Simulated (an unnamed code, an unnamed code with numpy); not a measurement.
# NaC: pressure against V/V0, fitted and tested on a withheld row

System: NaC, 2 Na and 2 C in the cell, space group Immm. Cell as run: a = 4.677, b = 4.677, c = 4.677 Å, angles 127.0, 109.0, 94.2°, 4 atoms. From the study “NaC: band edges against volume”.

Method: DFT PBE, scalar-relativistic, plane waves, PAW (unnamed code). Settings shared by all rows: cutoff 420 eV, 8×8×8 k-mesh. Semilocal functionals usually give gaps that are too small, and light masses that are too light along with them.

Computed values, one withheld:

| V/V0 | pressure (GPa) |
| --- | --- |
| 0.85 | 6.55 |
| 0.9 | ? |
| 0.94 | 2.03 |
| 0.97 | 0.93 |
| 1.03 | -0.80 |
| 1.06 | -1.49 |

**Question.** Choose a law, fit it, and give the withheld pressure (V/V0 = 0.9).

**Law.** The bulk modulus is B = −dP/d ln V, and it changes with volume, so the pressure is fitted as a parabola in u = ln(V/0.97). In symbols, P = c0 + c1 u + c2 u², with pressure in GPa.

**Fit.** Least squares on 5 rows gives c0 = 0.9267, c1 = -33.304 and c2 = 70.0953.

| V/V0 | u | computed | fit | computed − fit |
| --- | --- | --- | --- | --- |
| 0.85 | -0.13206 | 6.55 | 6.547 | 0.003 |
| 0.94 | -0.031416 | 2.03 | 2.042 | -0.012 |
| 0.97 | 0 | 0.93 | 0.927 | 0.003 |
| 1.03 | 0.060018 | -0.80 | -0.820 | 0.020 |
| 1.06 | 0.088728 | -1.49 | -1.476 | -0.014 |

At V = 0.97, where u = 0, the slope gives B = −dP/d ln V = 33.3 GPa. The fit crosses zero pressure at u = 0.0297, V = 0.9992.

**Prediction.** At V/V0 = 0.9, u = -0.074901, so the law predicts 3.814 GPa. The computed value is 3.78 GPa, 0.034 below the prediction (0.9 % of it). The row lies between fitted rows, so this is an interpolation. The miss is 2.8 times the rms residual of the fit, 0.012.

Wall times in the study that this comes from, which may hold more runs than are used here (unnamed code, PBE, NaC, 4 atoms, cutoff 420 eV), all on 4 threads of Intel Xeon Platinum 8259CL at 2.50GHz (Skylake/Cascade Lake), shared host:

| run | k-mesh | dense mesh | runs | wall time |
| --- | --- | --- | --- | --- |
| SCF | 6×6×6 | – | 1 | 1.1 s |
| cell relaxation | 6×6×6 | – | 1 | 6.2 s |
| cell relaxation | 8×8×8 | – | 8 | 6.3 to 18 s each |
| SCF, dense-mesh levels and bands, from a saved state | 8×8×8 | 12×12×12 | 6 | 5.7 to 7.4 s each |
| SCF and states at listed k-points, from a saved state | 8×8×8 | – | 6 | 3.6 to 5.9 s each |

[Hosts, paths, dates, database ids (printed as entryN), source tags and the programs' standing remarks are cut or masked in the printed files.]
